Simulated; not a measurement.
# Charge state 0 of Sc_C in C (Fd-3m)

One charge state (0) of a substitutional impurity in C (Fd-3m), run in a cell of 128 host atoms with 1 C taken out and 1 Sc put in.

Main program and level: unnamed code; plane-wave PAW DFT, PBEsol; relaxation and single points of a defect supercell.

**1. Set-up**

The cell holds 128 atoms: 127 C and 1 Sc. Cell: a = 10.052 Å, b = 10.052 Å, c = 10.052 Å, α = 60.0°, β = 60.0°, γ = 60.0°. It derives from C (space group Fd-3m). Nearest the centre at fractional (0.500, 0.500, 0.500): Sc85 at 0.00 Å, C86 at 1.54 Å, C54 at 1.54 Å, C78 at 1.54 Å, C84 at 1.54 Å, C53 at 2.51 Å, C55 at 2.51 Å, C83 at 2.51 Å.

Screening for the image-charge correction: ε∞ = 5.87, ε0 = 5.87, from a response run on this crystal (DFPT, PBEsol) at that run's own cell.

The cell's shortest repeat is 10.1 Å.

The total moment is held at 1 μB.

**2. Relaxation, PBEsol**

Random displacements of about 0.05 Å break the site symmetry at the start, so that the relaxation can reach a distorted minimum if there is one. Forces are taken at one point at (¼, ¼, ¼). The electron count is odd, so at least one spin is unpaired; this run locks the moment at 1 μB.

Contents of q0_M1.relax/input.yaml:

```yaml
crystal:
  lattice:
    - [0.0, 7.10752372, 7.10752372]
    - [7.10752372, 0.0, 7.10752372]
    - [7.10752372, 7.10752372, 0.0]
  atoms:
    - { symbol: C, position: [0.0, 0.0, 0.0] }
    - { symbol: C, position: [0.0625, 0.0625, 0.0625] }
[... 19 atom lines left out ...]
    - { symbol: C, position: [0.0625, 0.5625, 0.5625] }
[... 1 atom line left out ...]
    - { symbol: C, position: [0.0625, 0.5625, 0.8125] }
[... 21 atom lines left out ...]
    - { symbol: C, position: [0.3125, 0.3125, 0.5625] }
    - { symbol: C, position: [0.25, 0.25, 0.75] }
    - { symbol: C, position: [0.3125, 0.3125, 0.8125] }
[... 3 atom lines left out ...]
    - { symbol: C, position: [0.3125, 0.5625, 0.3125] }
    - { symbol: C, position: [0.25, 0.5, 0.5] }
    - { symbol: C, position: [0.3125, 0.5625, 0.5625] }
    - { symbol: C, position: [0.25, 0.5, 0.75] }
    - { symbol: C, position: [0.3125, 0.5625, 0.8125] }
[... 2 atom lines left out ...]
    - { symbol: C, position: [0.25, 0.75, 0.25] }
    - { symbol: C, position: [0.3125, 0.8125, 0.3125] }
    - { symbol: C, position: [0.25, 0.75, 0.5] }
    - { symbol: C, position: [0.3125, 0.8125, 0.5625] }
    - { symbol: C, position: [0.25, 0.75, 0.75] }
[... 6 atom lines left out ...]
    - { symbol: C, position: [0.5625, 0.0625, 0.5625] }
[... 1 atom line left out ...]
    - { symbol: C, position: [0.5625, 0.0625, 0.8125] }
[... 3 atom lines left out ...]
    - { symbol: C, position: [0.5625, 0.3125, 0.3125] }
    - { symbol: C, position: [0.5, 0.25, 0.5] }
    - { symbol: C, position: [0.5625, 0.3125, 0.5625] }
    - { symbol: C, position: [0.5, 0.25, 0.75] }
    - { symbol: C, position: [0.5625, 0.3125, 0.8125] }
[... 1 atom line left out ...]
    - { symbol: C, position: [0.5625, 0.5625, 0.0625] }
    - { symbol: C, position: [0.5, 0.5, 0.25] }
    - { symbol: C, position: [0.5625, 0.5625, 0.3125] }
    - { symbol: Sc, position: [0.5, 0.5, 0.5] }
    - { symbol: C, position: [0.5625, 0.5625, 0.5625] }
    - { symbol: C, position: [0.5, 0.5, 0.75] }
    - { symbol: C, position: [0.5625, 0.5625, 0.8125] }
[... 1 atom line left out ...]
    - { symbol: C, position: [0.5625, 0.8125, 0.0625] }
    - { symbol: C, position: [0.5, 0.75, 0.25] }
    - { symbol: C, position: [0.5625, 0.8125, 0.3125] }
    - { symbol: C, position: [0.5, 0.75, 0.5] }
    - { symbol: C, position: [0.5625, 0.8125, 0.5625] }
[... 7 atom lines left out ...]
    - { symbol: C, position: [0.8125, 0.0625, 0.5625] }
[... 4 atom lines left out ...]
    - { symbol: C, position: [0.75, 0.25, 0.25] }
    - { symbol: C, position: [0.8125, 0.3125, 0.3125] }
    - { symbol: C, position: [0.75, 0.25, 0.5] }
    - { symbol: C, position: [0.8125, 0.3125, 0.5625] }
    - { symbol: C, position: [0.75, 0.25, 0.75] }
[... 2 atom lines left out ...]
    - { symbol: C, position: [0.8125, 0.5625, 0.0625] }
    - { symbol: C, position: [0.75, 0.5, 0.25] }
    - { symbol: C, position: [0.8125, 0.5625, 0.3125] }
    - { symbol: C, position: [0.75, 0.5, 0.5] }
[... 5 atom lines left out ...]
    - { symbol: C, position: [0.75, 0.75, 0.25] }
[... 4 atom lines left out ...]
    - { symbol: C, position: [0.8125, 0.8125, 0.8125] }
  host:
    repeats: [4, 4, 4]
    atoms:
      - { symbol: C, position: [0.0, 0.0, 0.0] }
      - { symbol: C, position: [0.25, 0.25, 0.25] }
basis:
  ecutwfc: 420
  xc_grid: 2
hamiltonian:
  xc: pbesol
  pseudopotentials: { kind: paw, paw: { folder: soft_1 }, xc_functional: pbe }
kpoints:
  mp_grid: { grid: [1, 1, 1], shift: [0.25, 0.25, 0.25] }
magnetization:
  spin_polarized: true
  initial_magnetization: 1
  spin_locking: { lock_magnetization: hard }
scf:
  occupations: { method: fixed }
  max_iter: 60
output:
  forces: true
  charged_corrections:
    epsilon: 5.87
    static_epsilon: 5.87
    defect_position: [0.5, 0.5, 0.5]
relax:
  f_tol: 0.02
  max_steps: 80
  random_displacement: { amplitude: 0.05, seed: 944 }
checkpoint:
  write: "../q0_M1.relax.run"
  compress: false
  write_wavefunctions: true
  write_every: 100000
```

Command:

```
dft run input.yaml --threads 4 --pin off --max-ram 15073MiB --backend cpu --events-out ev --progress --plain --runs-dir out
```

Numbers of over 12 decimals in the logs are rounded to 6 here.

The program printed:

```text
[... repeated set-up lines and file paths are left out, and long positions are rounded to six places ...]
Engine: dft, aarch64-unknown-linux-gnu
Pseudopotentials: kind: paw
Pseudopotential: C, paw, valence charge 4, recommended cutoff 420 eV (normal), soft_1/C.paw
Pseudopotential: Sc, paw, valence charge 11, recommended cutoff 420 eV (normal), soft_1/Sc.paw
Functional definition: PBEsol
  exchange = pbesol_x
  correlation = pbesol_c
Crystal: 128 atoms, lattice volume = 718.100 Å³
Basis set: ecut = 420 eV, 14163 PW (Γ), exchange–correlation on 144×144×144 points (8 copies of the dense FFT grid, shifted against one another)
Bands: 388, of which v1, the nominal top of the filled ones, is band 260 counted from 1 (259 counted from 0)
Symmetry: 1 space group operations
k-points: 1
Non-local potential: C, projectors of the file, l = 0: 2, l = 1: 2, l = 2: 1
Non-local potential: Sc, projectors of the file, l = 0: 3, l = 1: 2, l = 2: 3, l = 3: 1
PAW form: soft (Blöchl's): semilocal exchange-correlation on the pseudo side does not see the compensation charge
PAW frozen core: C, regenerated for the run's functional, and the local potential with it (the file was generated under x = pbe(κ = 0.804, μ = 0.219515), c = pbe(β = 0.066725))
PAW frozen core: Sc, regenerated for the run's functional, and the local potential with it (the file was generated under x = pbe(κ = 0.804, μ = 0.219515), c = pbe(β = 0.066725))
PAW one-centre angular grid: C, 110 points (default); XC on 64 Gauss nodes
PAW one-centre angular grid: Sc, 590 points (default); XC on 64 Gauss nodes
Initial density: superposition of atomic densities (chi_scale 0.1, normalization cell, long waves kept (reshape's long-wave potential 0.28 eV rms))
Starting moments: Σ|m| = 1 μB on 128 of 128 sites
Initial wavefunctions: pseudopotential atomic-orbital guess
Functional: x = pbesol(κ = 0.804, μ = 0.123457), c = pbesol(β = 0.046)
SCF iter   1: F=—  HF=-33473.634569 eV  |F-HF|=—  |Δ(HF+E_count)|=         —  Δρ=8.80e-2 (↑8.80e-2 ↓8.76e-2)  dr2=4.17e2  dr2_m=9.17e-3  M=1.000 μB ∫|m|=1.000 μB  β_m=0.30  ethr=3.10e-3  ⟨swp⟩=4.0  Hψ=2612  notcnv=0  defer=252
preconditioner: auto → Resta (q_TF=auto, 2.585 Å⁻¹)  ε∞=4.4  [insulator: Δε(μ)=0.342 eV  Ē_g=16.936 eV  n_scr=180 (ndim 8)  ℏωp=31.3 eV  f_vac=0.000  ε∞_Penn≈4.4]
spin=Collinear: Resta preconditioning applied to the charge; magnetization (m = ρ↑ − ρ↓) channel mixes plain (no charge-response kernel on spin).
SCF iter   2: F=—  HF=-33422.804996 eV  |F-HF|=—  |Δ(HF+E_count)|=    5.08e1  Δρ=5.38e-2 (↑5.38e-2 ↓5.34e-2)  dr2=5.89e1  dr2_m=1.16e-1  M=1.000 μB ∫|m|=1.012 μB  β_m=0.36  ethr=3.10e-3  ⟨swp⟩=4.0  Hψ=1345  notcnv=0  defer=252
SCF iter   3: F=—  HF=-33409.261017 eV  |F-HF|=—  |Δ(HF+E_count)|=    1.35e1  Δρ=3.37e-2 (↑3.37e-2 ↓3.35e-2)  dr2=2.37e1  dr2_m=3.85e-2  M=1.000 μB ∫|m|=1.017 μB  β_m=0.62  ethr=3.10e-3  ⟨swp⟩=2.5  Hψ=1314  notcnv=0  defer=252
SCF iter   4: F=—  HF=-33400.666746 eV  |F-HF|=—  |Δ(HF+E_count)|=    8.59e0  Δρ=1.19e-2 (↑4.19e-3 ↓1.19e-2)  dr2=1.88e0  dr2_m=1.60e-1  M=1.000 μB ∫|m|=1.073 μB  β_m=0.55  ethr=3.10e-3  ⟨swp⟩=3.0  Hψ=1060  notcnv=0  defer=252
SCF iter   5: F=—  HF=-33400.459728 eV  |F-HF|=—  |Δ(HF+E_count)|=   2.07e-1  Δρ=3.98e-3 (↑2.55e-3 ↓3.98e-3)  dr2=2.25e-1  dr2_m=1.29e-2  M=1.000 μB ∫|m|=1.061 μB  β_m=0.61  ethr=3.63e-4  ⟨swp⟩=2.5  Hψ=1059  notcnv=0  defer=253
SCF iter   6: F=—  HF=-33400.498713 eV  |F-HF|=—  |Δ(HF+E_count)|=   3.90e-2  Δρ=2.46e-3 (↑1.31e-3 ↓2.46e-3)  dr2=9.50e-2  dr2_m=5.34e-3  M=1.000 μB ∫|m|=1.064 μB  β_m=0.57  ethr=4.33e-5  ⟨swp⟩=3.0  Hψ=1065  notcnv=0  defer=253
SCF iter   7: F=—  HF=-33400.502007 eV  |F-HF|=—  |Δ(HF+E_count)|=   3.29e-3  Δρ=9.59e-4 (↑5.70e-4 ↓9.59e-4)  dr2=8.03e-3  dr2_m=1.22e-3  M=1.000 μB ∫|m|=1.067 μB  β_m=0.64  ethr=1.83e-5  ⟨swp⟩=3.0  Hψ=1061  notcnv=0  defer=253
SCF iter   8: F=—  HF=-33400.504560 eV  |F-HF|=—  |Δ(HF+E_count)|=   2.55e-3  Δρ=2.28e-4 (↑1.36e-4 ↓2.28e-4)  dr2=8.44e-4  dr2_m=3.88e-5  M=1.000 μB ∫|m|=1.068 μB  β_m=0.64  ethr=1.55e-6  ⟨swp⟩=2.5  Hψ=1300  notcnv=0  defer=253
SCF iter   9: F=—  HF=-33400.504603 eV  |F-HF|=—  |Δ(HF+E_count)|=   4.33e-5  Δρ=2.01e-4 (↑5.10e-5 ↓2.01e-4)  dr2=3.52e-4  dr2_m=7.27e-5  M=1.000 μB ∫|m|=1.069 μB  β_m=0.68  ethr=1.63e-7  ⟨swp⟩=2.5  Hψ=1179  notcnv=0  defer=253
SCF iter  10: F=—  HF=-33400.504619 eV  |F-HF|=—  |Δ(HF+E_count)|=   1.57e-5  Δρ=1.42e-4 (↑2.30e-5 ↓1.42e-4)  dr2=1.80e-4  dr2_m=3.40e-5  M=1.000 μB ∫|m|=1.069 μB  β_m=0.82  ethr=6.79e-8  ⟨swp⟩=2.0  Hψ=793  notcnv=0  defer=253
SCF iter  11: F=—  HF=-33400.504616 eV  |F-HF|=—  |Δ(HF+E_count)|=   2.38e-6  Δρ=2.69e-5 (↑9.59e-6 ↓2.69e-5)  dr2=7.63e-6  dr2_m=1.07e-6  M=1.000 μB ∫|m|=1.069 μB  β_m=0.74  ethr=1.93e-9  ⟨swp⟩=2.5  Hψ=2355  notcnv=0
SCF iter  12: F=—  HF=-33400.504616 eV  |F-HF|=—  |Δ(HF+E_count)|=   5.85e-7  Δρ=6.16e-6 (↑1.70e-6 ↓6.16e-6)  dr2=2.93e-7  dr2_m=7.02e-8  M=1.000 μB ∫|m|=1.068 μB  β_m=0.80  ethr=1.47e-9  ⟨swp⟩=4.0  Hψ=1826  notcnv=0
SCF iter  13: F=-33400.504616 eV  HF=-33400.504616 eV  |F-HF|=6.47e-8  |Δ(HF+E_count)|=   8.17e-9  Δρ=2.98e-6 (↑5.01e-7 ↓2.98e-6)  dr2=8.90e-8  dr2_m=1.49e-8  M=1.000 μB ∫|m|=1.068 μB  ethr=5.64e-11  ⟨swp⟩=2.5  Hψ=1304  notcnv=0
SCF 1 converged in 13 iterations: F = -33400.504616 eV  dr2 = 8.90e-8
  greatest PAW one-centre occupation: 0.998 electrons in one spin orbital (limit 2), on the Sc atom at site 84 (counted from 0), in its partial waves of l = 0
relax step   1: F+E_penalty+E_count = -33400.50461582 eV  Δ(F+E_penalty+E_count) = +0.000e0 eV  max|allowed force component| = 1.582e1 eV/Å  Δτ_max = 0.0000 Å  (13 SCF iters, dr2 threshold 1.00e-5 eV, accepted)
[... the SCF cycles and remarks between the steps are left out from here to the last step ...]
relax step   2: F+E_penalty+E_count = -33416.20231064 eV  Δ(F+E_penalty+E_count) = -1.570e1 eV  max|allowed force component| = 9.598e0 eV/Å  Δτ_max = 0.1611 Å  (10 SCF iters, dr2 threshold 1.00e-4 eV, accepted)
relax step   3: F+E_penalty+E_count = -33420.95273542 eV  Δ(F+E_penalty+E_count) = -4.750e0 eV  max|allowed force component| = 5.259e0 eV/Å  Δτ_max = 0.2000 Å  (7 SCF iters, dr2 threshold 1.00e-4 eV, accepted)
relax step   4: F+E_penalty+E_count = -33422.45173623 eV  Δ(F+E_penalty+E_count) = -1.499e0 eV  max|allowed force component| = 2.232e0 eV/Å  Δτ_max = 0.2000 Å  (7 SCF iters, dr2 threshold 1.00e-4 eV, accepted)
relax step   5: F+E_penalty+E_count = -33422.58378689 eV  Δ(F+E_penalty+E_count) = -1.321e-1 eV  max|allowed force component| = 8.731e-1 eV/Å  Δτ_max = 0.2000 Å  (7 SCF iters, dr2 threshold 1.00e-4 eV, accepted)
relax step   6: F+E_penalty+E_count = -33422.57674051 eV  Δ(F+E_penalty+E_count) = +7.046e-3 eV  max|allowed force component| = 1.086e0 eV/Å  Δτ_max = 0.2000 Å  (6 SCF iters, dr2 threshold 1.00e-4 eV, rejected (line search))
relax step   7: F+E_penalty+E_count = -33422.71176196 eV  Δ(F+E_penalty+E_count) = -1.280e-1 eV  max|allowed force component| = 2.867e-1 eV/Å  Δτ_max = 0.0974 Å  (9 SCF iters, accepted)
relax step   8: F+E_penalty+E_count = -33422.72470219 eV  Δ(F+E_penalty+E_count) = -1.294e-2 eV  max|allowed force component| = 2.806e-1 eV/Å  Δτ_max = 0.0401 Å  (6 SCF iters, dr2 threshold 8.86e-6 eV, accepted)
relax step   9: F+E_penalty+E_count = -33422.74410124 eV  Δ(F+E_penalty+E_count) = -1.940e-2 eV  max|allowed force component| = 2.992e-1 eV/Å  Δτ_max = 0.0658 Å  (7 SCF iters, dr2 threshold 8.49e-6 eV, accepted)
relax step  10: F+E_penalty+E_count = -33422.71125558 eV  Δ(F+E_penalty+E_count) = +3.285e-2 eV  max|allowed force component| = 9.545e-1 eV/Å  Δτ_max = 0.1952 Å  (7 SCF iters, dr2 threshold 8.58e-5 eV, rejected (line search))
relax step  11: F+E_penalty+E_count = -33422.77212332 eV  Δ(F+E_penalty+E_count) = -2.802e-2 eV  max|allowed force component| = 1.888e-1 eV/Å  Δτ_max = 0.0976 Å  (9 SCF iters, accepted)
relax step  12: F+E_penalty+E_count = -33422.77054958 eV  Δ(F+E_penalty+E_count) = +1.574e-3 eV  max|allowed force component| = 2.325e-1 eV/Å  Δτ_max = 0.0236 Å  (5 SCF iters, dr2 threshold 1.42e-5 eV, rejected (line search))
relax step  13: F+E_penalty+E_count = -33422.77596995 eV  Δ(F+E_penalty+E_count) = -3.847e-3 eV  max|allowed force component| = 7.368e-2 eV/Å  Δτ_max = 0.0074 Å  (7 SCF iters, accepted)
relax step  14: F+E_penalty+E_count = -33422.77596403 eV  Δ(F+E_penalty+E_count) = +5.916e-6 eV  max|allowed force component| = 5.746e-2 eV/Å  Δτ_max = 0.0014 Å  (5 SCF iters, dr2 threshold 8.27e-7 eV, rejected (line search))
relax step  15: F+E_penalty+E_count = -33422.77619720 eV  Δ(F+E_penalty+E_count) = -2.273e-4 eV  max|allowed force component| = 4.682e-2 eV/Å  Δτ_max = 0.0007 Å  (5 SCF iters, accepted)
SCF iter   1: F=—  HF=-33422.777260 eV  |F-HF|=—  |Δ(HF+E_count)|=         —  Δρ=1.33e-4 (↑1.33e-4 ↓1.22e-4)  dr2=4.22e-4  dr2_m=7.90e-6  M=1.000 μB ∫|m|=1.120 μB  β_m=0.30  ethr=6.82e-7  ⟨swp⟩=5.0  Hψ=1467  notcnv=0  defer=253
SCF iter   2: F=—  HF=-33422.777184 eV  |F-HF|=—  |Δ(HF+E_count)|=   7.53e-5  Δρ=8.68e-5 (↑8.68e-5 ↓7.74e-5)  dr2=1.35e-4  dr2_m=3.27e-6  M=1.000 μB ∫|m|=1.120 μB  β_m=0.50  ethr=8.13e-8  ⟨swp⟩=2.0  Hψ=801  notcnv=0  defer=240
SCF iter   3: F=—  HF=-33422.777159 eV  |F-HF|=—  |Δ(HF+E_count)|=   2.54e-5  Δρ=2.31e-5 (↑2.31e-5 ↓2.26e-5)  dr2=7.38e-6  dr2_m=3.43e-7  M=1.000 μB ∫|m|=1.120 μB  β_m=0.59  ethr=2.60e-8  ⟨swp⟩=3.0  Hψ=1056  notcnv=0  defer=240
SCF iter   4: F=—  HF=-33422.776451 eV  |F-HF|=—  |Δ(HF+E_count)|=   7.08e-4  Δρ=6.43e-6 (↑5.39e-6 ↓6.43e-6)  dr2=9.03e-7  dr2_m=2.84e-8  M=1.000 μB ∫|m|=1.120 μB  β_m=0.59  ethr=1.42e-9  ⟨swp⟩=2.5  Hψ=1056  notcnv=0  defer=240
iter 5 did not close the SCF: its close was put off for a magnetic moment that had not settled (scf_convergence_deferred on its scf_iter line)
SCF iter   5: F=-33422.776451 eV  HF=-33422.776451 eV  |F-HF|=2.54e-8  |Δ(HF+E_count)|=   8.91e-8  Δρ=2.03e-6 (↑1.75e-6 ↓2.03e-6)  dr2=7.72e-8  dr2_m=2.53e-9  M=1.000 μB ∫|m|=1.120 μB  β_m=0.66  ethr=1.93e-11  ⟨swp⟩=2.0  Hψ=2146  notcnv=0
SCF iter   6: F=-33422.776451 eV  HF=-33422.776451 eV  |F-HF|=3.86e-10  |Δ(HF+E_count)|=  1.46e-11  Δρ=5.54e-7 (↑5.54e-7 ↓5.38e-7)  dr2=4.50e-9  dr2_m=1.89e-10  M=1.000 μB ∫|m|=1.120 μB  ethr=1.49e-11  ⟨swp⟩=2.0  Hψ=1844  notcnv=0
SCF 16 converged in 6 iterations: F = -33422.776451 eV  dr2 = 4.50e-9
relax step  16: F+E_penalty+E_count = -33422.77645105 eV  Δ(F+E_penalty+E_count) = -2.538e-4 eV  max|allowed force component| = 7.029e-3 eV/Å  Δτ_max = 0.0030 Å  (6 SCF iters, accepted)
NSCF: frozen V_eff on 1 k-points
the band table was solved once a step of the walk had ended and its energy, with any forces and stress, was formed, with the checks that follow a solve (3589 applications of the Hamiltonian). They found nothing against the state; [...]
SCF converged after 6 iterations
Stability checked in part: among states of this total moment the steps that led to this state did not find it unstable. No probe was made; neither looks for a lower state of another moment (fixed_total_moment; see scf.lower_state_search)
Magnetization: 1.0000 μB (260.0000 up, 259.0000 down)
Absolute magnetization: 1.1249 μB (∫|ρ↑−ρ↓|, with the PAW one-centre terms)
Spin contamination: 0.0023 ħ² per cell (⟨S²⟩ above its minimum at these occupations)
Per-site moments (μB) at R_I (Å): [(-7.35604939120547e-5, 0.634249), (0.000649224, 0.633932), (-8.873879023885183e-5, 0.633077), [... 125 left out ...]
Free energy (F): -33422.776451 eV
Harris-Foulkes:  -33422.776451 eV  (|F-HF|=3.86e-10)
Internal energy: -33422.776451 eV  (E = F + TS)
E sigma→0 (E₀):  -33422.776451 eV
Fermi energy:    14.562727 (↑ 14.562727, ↓ 14.480640) eV
--- Per-component energies (eV) ---
  E_band       = 2279.750724
  E_kinetic    = 11716.609858
  E_local      = -7605.012504  (includes V_loc(G=0)·N_el)
  E_nonlocal   = 3068.340973
  E_hartree    = 1933.905564
  E_xc         = -6129.704455
  E_vxc        = -7595.115645  (∫ρ·V_xc dr)
  E_paw        = -13176.150521  (= ΣΔE_a)
  E_vpaw       = -1172.885263  (= ΣTr[D̂ρ^β])
  E_aug_tail   = 0.002630  (compensation charges beyond the density's cutoff)
  E_ewald      = -23233.576784
  E_core_change = 2.808787  (= ΣΔE_core)
  E_smearing   = -0.000000  (= −TS)
  E_closure    = -0.000000  (closes the sum)
  Σ components = -33422.776451   (vs F -33422.776451, Δ=0.00e0)
--- Forces (eV/Å), atoms counted from 1 ---
  atom   1  C     -0.00036669    -0.00032779    -0.00031377
  atom   2  C      0.00002015    -0.00025556    -0.00004647
  [... 50 atoms left out ...]
  atom  53  C      0.00159970    -0.00187710    -0.00090548
  atom  54  C      0.00136932    -0.00431991     0.00072893
  atom  55  C      0.00318484    -0.00172600    -0.00168898
  [... 5 atoms left out ...]
  atom  61  C      0.00319906    -0.00145338    -0.00291818
  [... 16 atoms left out ...]
  atom  78  C     -0.00581944    -0.00112436     0.00582903
  atom  79  C      0.00154966     0.00037260    -0.00005262
  [... 4 atoms left out ...]
  atom  84  C      0.00042226     0.00591524    -0.00370954
  atom  85  Sc    -0.00188579     0.00245279    -0.00702874
  atom  86  C     -0.00031763    -0.00126891     0.00179550
  atom  87  C      0.00136434     0.00209170     0.00199781
  [... 41 atoms left out ...]
  max |Σ_I F_I| component: 4.07e-5 eV/Å
--- Band table (eV) ---
  k-point 0 ↑: bands = ["-32.3538", "-12.1306", "-11.8109", "-11.5627", [... 380 left out ...] "24.5954", "24.5963", "24.6221", "24.6705"]
  k-point 0 ↓: bands = ["-32.1874", "-11.8780", "-11.5963", "-11.5048", [... 380 left out ...] "24.6014", "24.6056", "24.6301", "24.6793"]
--- Relaxed structure (16 steps of the walk, 12 accepted, 0 SCFs on fresh bases) ---
  F+E_penalty+E_count = -33422.77645105 eV   max|allowed force component| = 7.029e-3 eV/Å
  atoms:
    - { symbol: C, position: [0.000252, 0.000231, 0.000179] }
    - { symbol: C, position: [0.062838, 0.062815, 0.062637] }
    [... 50 atoms left out ...]
    - { symbol: C, position: [0.240464, 0.504675, 0.502480] }
    - { symbol: C, position: [0.257935, 0.587886, 0.580208] }
    - { symbol: C, position: [0.243691, 0.503376, 0.753685] }
    [... 5 atoms left out ...]
    - { symbol: C, position: [0.242541, 0.758595, 0.500137] }
    [... 16 atoms left out ...]
    - { symbol: C, position: [0.587901, 0.257869, 0.580245] }
    - { symbol: C, position: [0.503404, 0.243643, 0.753703] }
    [... 4 atoms left out ...]
    - { symbol: C, position: [0.578052, 0.578075, 0.276413] }
    - { symbol: Sc, position: [0.477376, 0.477326, 0.499426] }
    - { symbol: C, position: [0.567491, 0.567467, 0.567782] }
    - { symbol: C, position: [0.500956, 0.500933, 0.750126] }
    [... 41 atoms left out ...]
```

Elapsed: 8.2 min, on 4 threads of Arm Neoverse V2, shared host; peak memory 3.4 GiB.

Step by step:

```csv
step,energy less that of the first step (eV),largest force component (eV/Å)
1,0.0000,15.8188
2,-15.6977,9.5983
3,-20.4481,5.2594
4,-21.9471,2.2316
5,-22.0792,0.8731
6,-22.0721,1.0863
7,-22.2071,0.2867
8,-22.2201,0.2806
9,-22.2395,0.2992
10,-22.2066,0.9545
11,-22.2675,0.1888
12,-22.2659,0.2325
13,-22.2714,0.0737
14,-22.2713,0.0575
15,-22.2716,0.0468
16,-22.2718,0.0070
```

Relaxation steps 6, 10, 12, 14 were tried and not accepted.

The atoms that moved most (Å, from the sites as typed, ahead of the random displacement):

```
atom      dx      dy      dz  length
 C78  -0.263   0.305  -0.207   0.453
 C54   0.305  -0.263  -0.207   0.453
Sc85  -0.166  -0.166  -0.321   0.398
 C84  -0.147  -0.147   0.222   0.304
 C86   0.072   0.072   0.071   0.124
C109  -0.053   0.061   0.009   0.081
 C61   0.061  -0.053   0.009   0.081
 C77  -0.051   0.050  -0.034   0.079
```

The largest force component ends at 0.0070 eV/Å, within the tolerance of 0.02 eV/Å. The energy fell by 22.27 eV, counted from the randomly displaced start.

Neighbours of Sc85 at the end:

| atom | distance (Å) |
| --- | --- |
| C54 | 1.849 |
| C78 | 1.849 |
| C84 | 1.887 |
| C86 | 2.044 |
| C77 | 2.242 |
| C53 | 2.242 |
| C83 | 2.333 |
| C55 | 2.484 |
| C79 | 2.484 |

(Part 1 of 2 ends here.)

[Logs are printed without paths, hosts, clocks, repeated set-up lines and the standing remarks that a program may print on its own settings, such as how far it seeks lower states.]

[Hosts, paths, dates, database ids (printed as entryN), source tags and the programs' standing remarks are cut or masked in the printed files.]

[A defect's name tells the site on which it was built; relaxed atoms can leave that site.]

[For some hosts the program warned that the k-mesh of the response run may be too coarse for force constants and the static dielectric constant; such warnings are not shown here.]
